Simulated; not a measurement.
# SiO2 (P3_221): H_O, q = +2, part 2 of 3

Wanted: the geometry of H_O at charge +2 in SiO2 (P3_221), and the states that it brings. We take a cell of 72 host atoms with 1 O taken out and 1 H put in.

Plane-wave PAW DFT, PBEsol and r2SCAN; relaxation and single points of a defect supercell at fixed charge in a uniform background.

So far: Starting point; Relaxation, PBEsol.

### Step 3. Relaxation

Level of this step: plane-wave PAW DFT, PBEsol; relaxation of all atoms of a defect supercell at fixed charge in a uniform background; PAW set soft_1.

Each atom starts 0.05 Å or so off its site in a random direction. Forces are taken at one point at (¼, ¼, ¼). The cell holds 2 electrons fewer than the neutral one, with a uniform background that keeps it neutral on the whole. The electron count is odd, so at least one spin is unpaired; this run locks the moment at 1 μB.

Run again with a Fermi–Dirac width of 0.01 eV in place of fixed occupations.

The input, qp2_M1.relax_smeared/input.yaml:

```yaml
crystal:
  lattice:
    - [9.89647401, 0.0, 0.0]
    - [-4.94823701, 8.5705979, 0.0]
    - [0.0, 0.0, 10.88248217]
  atoms:
    - { symbol: Si, position: [0.0, 0.23513139, 0.16666667] }
    - { symbol: Si, position: [0.26486861, 0.26486861, 0.0] }
    - { symbol: Si, position: [0.23513139, 0.0, 0.33333333] }
    - { symbol: O, position: [0.07267881, 0.36643258, 0.27399048] }
    - { symbol: H, position: [0.29375378, 0.42732119, 0.44065715] }
    - { symbol: O, position: [0.13356742, 0.20624622, 0.10732382] }
    - { symbol: O, position: [0.20624622, 0.13356742, 0.39267618] }
    - { symbol: O, position: [0.42732119, 0.29375378, 0.05934285] }
    - { symbol: O, position: [0.36643258, 0.07267881, 0.22600952] }
    - { symbol: Si, position: [0.0, 0.23513139, 0.66666667] }
    - { symbol: Si, position: [0.26486861, 0.26486861, 0.5] }
    - { symbol: Si, position: [0.23513139, 0.0, 0.83333333] }
    - { symbol: O, position: [0.07267881, 0.36643258, 0.77399048] }
    - { symbol: O, position: [0.29375378, 0.42732119, 0.94065715] }
    - { symbol: O, position: [0.13356742, 0.20624622, 0.60732382] }
    - { symbol: O, position: [0.20624622, 0.13356742, 0.89267618] }
    - { symbol: O, position: [0.42732119, 0.29375378, 0.55934285] }
    - { symbol: O, position: [0.36643258, 0.07267881, 0.72600952] }
    - { symbol: Si, position: [0.0, 0.73513139, 0.16666667] }
    - { symbol: Si, position: [0.26486861, 0.76486861, 0.0] }
    - { symbol: Si, position: [0.23513139, 0.5, 0.33333333] }
    - { symbol: O, position: [0.07267881, 0.86643258, 0.27399048] }
    - { symbol: O, position: [0.29375378, 0.92732119, 0.44065715] }
    - { symbol: O, position: [0.13356742, 0.70624622, 0.10732382] }
    - { symbol: O, position: [0.20624622, 0.63356742, 0.39267618] }
    - { symbol: O, position: [0.42732119, 0.79375378, 0.05934285] }
    - { symbol: O, position: [0.36643258, 0.57267881, 0.22600952] }
    - { symbol: Si, position: [0.0, 0.73513139, 0.66666667] }
    - { symbol: Si, position: [0.26486861, 0.76486861, 0.5] }
    - { symbol: Si, position: [0.23513139, 0.5, 0.83333333] }
    - { symbol: O, position: [0.07267881, 0.86643258, 0.77399048] }
    - { symbol: O, position: [0.29375378, 0.92732119, 0.94065715] }
    - { symbol: O, position: [0.13356742, 0.70624622, 0.60732382] }
    - { symbol: O, position: [0.20624622, 0.63356742, 0.89267618] }
    - { symbol: O, position: [0.42732119, 0.79375378, 0.55934285] }
    - { symbol: O, position: [0.36643258, 0.57267881, 0.72600952] }
    - { symbol: Si, position: [0.5, 0.23513139, 0.16666667] }
    - { symbol: Si, position: [0.76486861, 0.26486861, 0.0] }
    - { symbol: Si, position: [0.73513139, 0.0, 0.33333333] }
    - { symbol: O, position: [0.57267881, 0.36643258, 0.27399048] }
    - { symbol: O, position: [0.79375378, 0.42732119, 0.44065715] }
    - { symbol: O, position: [0.63356742, 0.20624622, 0.10732382] }
    - { symbol: O, position: [0.70624622, 0.13356742, 0.39267618] }
    - { symbol: O, position: [0.92732119, 0.29375378, 0.05934285] }
    - { symbol: O, position: [0.86643258, 0.07267881, 0.22600952] }
    - { symbol: Si, position: [0.5, 0.23513139, 0.66666667] }
    - { symbol: Si, position: [0.76486861, 0.26486861, 0.5] }
    - { symbol: Si, position: [0.73513139, 0.0, 0.83333333] }
    - { symbol: O, position: [0.57267881, 0.36643258, 0.77399048] }
    - { symbol: O, position: [0.79375378, 0.42732119, 0.94065715] }
    - { symbol: O, position: [0.63356742, 0.20624622, 0.60732382] }
    - { symbol: O, position: [0.70624622, 0.13356742, 0.89267618] }
    - { symbol: O, position: [0.92732119, 0.29375378, 0.55934285] }
    - { symbol: O, position: [0.86643258, 0.07267881, 0.72600952] }
    - { symbol: Si, position: [0.5, 0.73513139, 0.16666667] }
    - { symbol: Si, position: [0.76486861, 0.76486861, 0.0] }
    - { symbol: Si, position: [0.73513139, 0.5, 0.33333333] }
    - { symbol: O, position: [0.57267881, 0.86643258, 0.27399048] }
    - { symbol: O, position: [0.79375378, 0.92732119, 0.44065715] }
    - { symbol: O, position: [0.63356742, 0.70624622, 0.10732382] }
    - { symbol: O, position: [0.70624622, 0.63356742, 0.39267618] }
    - { symbol: O, position: [0.92732119, 0.79375378, 0.05934285] }
    - { symbol: O, position: [0.86643258, 0.57267881, 0.22600952] }
    - { symbol: Si, position: [0.5, 0.73513139, 0.66666667] }
    - { symbol: Si, position: [0.76486861, 0.76486861, 0.5] }
    - { symbol: Si, position: [0.73513139, 0.5, 0.83333333] }
    - { symbol: O, position: [0.57267881, 0.86643258, 0.77399048] }
    - { symbol: O, position: [0.79375378, 0.92732119, 0.94065715] }
    - { symbol: O, position: [0.63356742, 0.70624622, 0.60732382] }
    - { symbol: O, position: [0.70624622, 0.63356742, 0.89267618] }
    - { symbol: O, position: [0.92732119, 0.79375378, 0.55934285] }
    - { symbol: O, position: [0.86643258, 0.57267881, 0.72600952] }
  host:
    repeats: [2, 2, 2]
    atoms:
      - { symbol: Si, position: [0.0, 0.47026278, 0.33333333] }
      - { symbol: Si, position: [0.52973722, 0.52973722, 0.0] }
      # ... 7 more atoms of the perfect host
total_charge: 2
basis:
  ecutwfc: 420
  xc_grid: 2
hamiltonian:
  xc: pbesol
  pseudopotentials: { kind: paw, paw: { folder: soft_1 }, xc_functional: pbe }
kpoints:
  mp_grid: { grid: [1, 1, 1], shift: [0.25, 0.25, 0.25] }
magnetization:
  spin_polarized: true
  initial_magnetization: 1
  spin_locking: { lock_magnetization: hard }
scf:
  occupations: { method: fermi_dirac, width: 0.01 }
  max_iter: 60
output:
  forces: true
  charged_corrections:
    epsilon: [2.49, 2.49, 2.52]
    static_epsilon: [4.63, 4.63, 4.85]
    defect_position: [0.293754, 0.427321, 0.440657]
relax:
  f_tol: 0.02
  max_steps: 80
  random_displacement: { amplitude: 0.05, seed: 2072 }
checkpoint:
  write: "../qp2_M1.relax_smeared.run"
  compress: false
  write_wavefunctions: true
  write_every: 100000
```

Run with:

```sh
> dft run input.yaml --threads 4 --pin off --max-ram 7536MiB --backend cpu --events-out ev --progress --plain --runs-dir out
```

Numbers of over 12 decimals in the logs are rounded to 6 here.

Log:

```text
[...]
Crystal: 72 atoms, lattice volume = 923.038 Å³
Basis set: ecut = 420 eV, 18049 PW (Γ), exchange–correlation on 144×144×150 points (8 copies of the dense FFT grid, shifted against one another)
Bands: 261, of which v1, the nominal top of the filled ones, is band 189 counted from 1 (188 counted from 0)
Symmetry: 1 space group operations
k-points: 1
[...]
Starting moments: Σ|m| = 1 μB on 72 of 72 sites
[...]
SCF iter   1: F=—  HF=-41415.301863 eV  |F-HF|=—  |Δ(HF+E_count)|=         —  Δρ=6.52e-2 (↑6.52e-2 ↓6.48e-2)  dr2=1.40e2  dr2_m=2.15e-1  M=1.000 μB ∫|m|=1.023 μB  β_m=0.30  ethr=3.10e-3  ⟨swp⟩=6.0  Hψ=2346  notcnv=0  defer=47
[...]
SCF iter  21: F=-41375.345112 eV  HF=-41375.345112 eV  |F-HF|=1.02e-7  |Δ(HF+E_count)|=   3.39e-8  Δρ=3.25e-6 (↑7.03e-7 ↓3.25e-6)  dr2=1.71e-7  dr2_m=2.21e-8  M=1.000 μB ∫|m|=1.094 μB  ethr=1.36e-10  ⟨swp⟩=1.5  Hψ=625  notcnv=0
SCF 1 converged in 21 iterations: F = -41375.345112 eV  dr2 = 1.71e-7
[...]
relax step   1: F+E_penalty+E_count = -41375.34511214 eV  Δ(F+E_penalty+E_count) = +0.000e0 eV  max|allowed force component| = 3.701e0 eV/Å  Δτ_max = 0.0000 Å  (21 SCF iters, dr2 threshold 1.00e-5 eV, accepted)
[... the SCF cycles and remarks between the steps are left out from here to the last step ...]
relax step   2: F+E_penalty+E_count = -41376.90147220 eV  Δ(F+E_penalty+E_count) = -1.556e0 eV  max|allowed force component| = 2.415e0 eV/Å  Δτ_max = 0.0591 Å  (12 SCF iters, dr2 threshold 1.00e-4 eV, accepted)
relax step   3: F+E_penalty+E_count = -41377.97635359 eV  Δ(F+E_penalty+E_count) = -1.075e0 eV  max|allowed force component| = 7.406e-1 eV/Å  Δτ_max = 0.2000 Å  (15 SCF iters, dr2 threshold 1.00e-4 eV, accepted)
relax step   4: F+E_penalty+E_count = -41378.06502761 eV  Δ(F+E_penalty+E_count) = -8.867e-2 eV  max|allowed force component| = 3.577e-1 eV/Å  Δτ_max = 0.2000 Å  (13 SCF iters, dr2 threshold 5.16e-5 eV, accepted)
relax step   5: F+E_penalty+E_count = -41378.07447676 eV  Δ(F+E_penalty+E_count) = -9.449e-3 eV  max|allowed force component| = 8.541e-2 eV/Å  Δτ_max = 0.0257 Å  (10 SCF iters, dr2 threshold 1.20e-5 eV, accepted)
relax step   6: F+E_penalty+E_count = -41378.07600819 eV  Δ(F+E_penalty+E_count) = -1.531e-3 eV  max|allowed force component| = 5.474e-2 eV/Å  Δτ_max = 0.0048 Å  (11 SCF iters, dr2 threshold 4.56e-7 eV, accepted)
relax step   7: F+E_penalty+E_count = -41378.07945202 eV  Δ(F+E_penalty+E_count) = -3.444e-3 eV  max|allowed force component| = 8.045e-2 eV/Å  Δτ_max = 0.0744 Å  (19 SCF iters, accepted)
relax step   8: F+E_penalty+E_count = -41378.08033501 eV  Δ(F+E_penalty+E_count) = -8.830e-4 eV  max|allowed force component| = 6.588e-2 eV/Å  Δτ_max = 0.0281 Å  (14 SCF iters, dr2 threshold 2.66e-6 eV, accepted)
relax step   9: F+E_penalty+E_count = -41378.08080916 eV  Δ(F+E_penalty+E_count) = -4.741e-4 eV  max|allowed force component| = 1.960e-2 eV/Å  Δτ_max = 0.0137 Å  (13 SCF iters, dr2 threshold 2.91e-6 eV, accepted)
[...]
SCF iter   3: F=-41378.080809 eV  HF=-41378.080809 eV  |F-HF|=1.84e-8  |Δ(HF+E_count)|=   5.56e-9  Δρ=6.24e-7 (↑5.79e-7 ↓6.24e-7)  dr2=5.93e-8  dr2_m=1.73e-10  M=1.000 μB ∫|m|=1.095 μB  ethr=2.05e-11  ⟨swp⟩=1.0  Hψ=922  notcnv=0
SCF 10 converged in 3 iterations: F = -41378.080809 eV  dr2 = 5.93e-8
relax step  10: F+E_penalty+E_count = -41378.08080919 eV  Δ(F+E_penalty+E_count) = -3.424e-8 eV  max|allowed force component| = 1.956e-2 eV/Å  Δτ_max = 0.0000 Å  (3 SCF iters, accepted)
NSCF: frozen V_eff on 1 k-points
the band table was solved once a step of the walk had ended and its energy, with any forces and stress, was formed, with the checks that follow a solve (2466 applications of the Hamiltonian). They found nothing against the state; [...]
SCF converged after 3 iterations
Magnetization: 1.0000 μB (189.0000 up, 188.0000 down)
Absolute magnetization: 1.0954 μB (∫|ρ↑−ρ↓|, with the PAW one-centre terms)
[...]
Per-site moments (μB) at R_I (Å): [(-0.000134643, 0.665913), (-0.00043612, 0.668172), (-0.00016972, 0.665982), [... 69 left out ...]
Free energy (F): -41378.080809 eV
[...]
Internal energy: -41378.065752 eV  (E = F + TS)
E sigma→0 (E₀):  -41378.073281 eV
Entropy (-TS):   -0.015057 eV (-0.209 meV/atom)
Fermi energy:    2.148384 (↑ 4.432628, ↓ 2.148296) eV
[...]
--- Forces (eV/Å), atoms counted from 1 ---
  atom   1  Si     0.00303530     0.00520546     0.00664508
  atom   2  Si     0.00088130     0.00555926    -0.00281425
  [... 1 atom left out ...]
  atom   4  O     -0.00223695    -0.00259859    -0.00468230
  atom   5  H      0.00090006    -0.00081843     0.00189622
  [... 1 atom left out ...]
  atom   7  O      0.00356209    -0.00281508    -0.00704037
  [... 3 atoms left out ...]
  atom  11  Si     0.00170426    -0.00680947     0.00801195
  [... 3 atoms left out ...]
  atom  15  O     -0.00538298     0.00252497     0.00595110
  [... 1 atom left out ...]
  atom  17  O      0.00381832    -0.00077189     0.00130921
  [... 3 atoms left out ...]
  atom  21  Si     0.00243245    -0.00226594     0.00707702
  [... 3 atoms left out ...]
  atom  25  O      0.00111532    -0.00165355    -0.00315685
  [... 1 atom left out ...]
  atom  27  O      0.00276060     0.00359552    -0.00716550
  [... 8 atoms left out ...]
  atom  36  O      0.00035160     0.00110377     0.00339225
  [... 36 atoms left out ...]
  max |Σ_I F_I| component: 2.37e-5 eV/Å
[...]
--- Band table (eV) ---
[...]
--- Relaxed structure (10 steps of the walk, 10 accepted, 0 SCFs on fresh bases) ---
  F+E_penalty+E_count = -41378.08080919 eV   max|allowed force component| = 1.956e-2 eV/Å
  atoms:
    - { symbol: Si, position: [-0.002387, 0.229105, 0.165962] }
    - { symbol: Si, position: [0.264425, 0.264517, -0.001001] }
    [... 1 atom left out ...]
    - { symbol: O, position: [0.072626, 0.354679, 0.280433] }
    - { symbol: H, position: [0.293631, 0.413511, 0.430060] }
    [... 1 atom left out ...]
    - { symbol: O, position: [0.209069, 0.131465, 0.390021] }
    [... 3 atoms left out ...]
    - { symbol: Si, position: [0.262146, 0.253218, 0.500530] }
    [... 3 atoms left out ...]
    - { symbol: O, position: [0.130680, 0.216907, 0.599600] }
    [... 1 atom left out ...]
    - { symbol: O, position: [0.427864, 0.301833, 0.560163] }
    [... 3 atoms left out ...]
    - { symbol: Si, position: [0.232307, 0.498353, 0.326633] }
    [... 3 atoms left out ...]
    - { symbol: O, position: [0.210793, 0.618257, 0.408905] }
    [... 1 atom left out ...]
    - { symbol: O, position: [0.370540, 0.567785, 0.228641] }
    [... 8 atoms left out ...]
    - { symbol: O, position: [0.364865, 0.574639, 0.724931] }
    [... 36 atoms left out ...]
```

Elapsed: 6 min, on 4 threads of Arm Neoverse V1, shared host; peak memory 2.7 GiB; 24 min of CPU time.

The steps of the relaxation:

```tsv
step	energy less that of the first step (eV)	largest force component (eV/Å)
1	0.0000	3.7014
2	-1.5564	2.4153
3	-2.6312	0.7406
4	-2.7199	0.3577
5	-2.7294	0.0854
6	-2.7309	0.0547
7	-2.7343	0.0805
8	-2.7352	0.0659
9	-2.7357	0.0196
10	-2.7357	0.0196
```

The atoms that moved most (Å, from the sites as typed, ahead of the random displacement, the mean shift of all atoms taken out):

```tsv
atom	dx	dy	dz	length
O25	0.122	-0.127	0.176	0.250
H5	0.069	-0.115	-0.116	0.177
O15	-0.080	0.095	-0.084	0.150
O4	0.059	-0.097	0.070	0.133
O23	0.022	-0.075	-0.073	0.107
Si11	0.032	-0.096	0.006	0.101
O35	0.018	0.071	0.046	0.087
O18	-0.071	0.012	-0.040	0.082
```

The largest force component ends at 0.0196 eV/Å, within the tolerance of 0.02 eV/Å. The energy fell by 2.74 eV, counted from the randomly displaced start.

Neighbours of H5 at the end:

```tsv
atom	distance (Å)
Si11	1.645
Si21	1.688
O7	2.519
O17	2.541
O25	2.548
O4	2.550
O27	2.560
O15	2.579
```

(Continued in part 3 of 3.)

[Logs are printed without paths, hosts, clocks, repeated set-up lines and the standing remarks that a program may print on its own settings, such as how far it seeks lower states.]

[Hosts, paths, dates, database ids (printed as entryN), source tags and the programs' standing remarks are cut or masked in the printed files.]

[A defect's name tells the site on which it was built; relaxed atoms can leave that site.]

[For some hosts the program warned that the k-mesh of the response run may be too coarse for force constants and the static dielectric constant; such warnings are not shown here.]
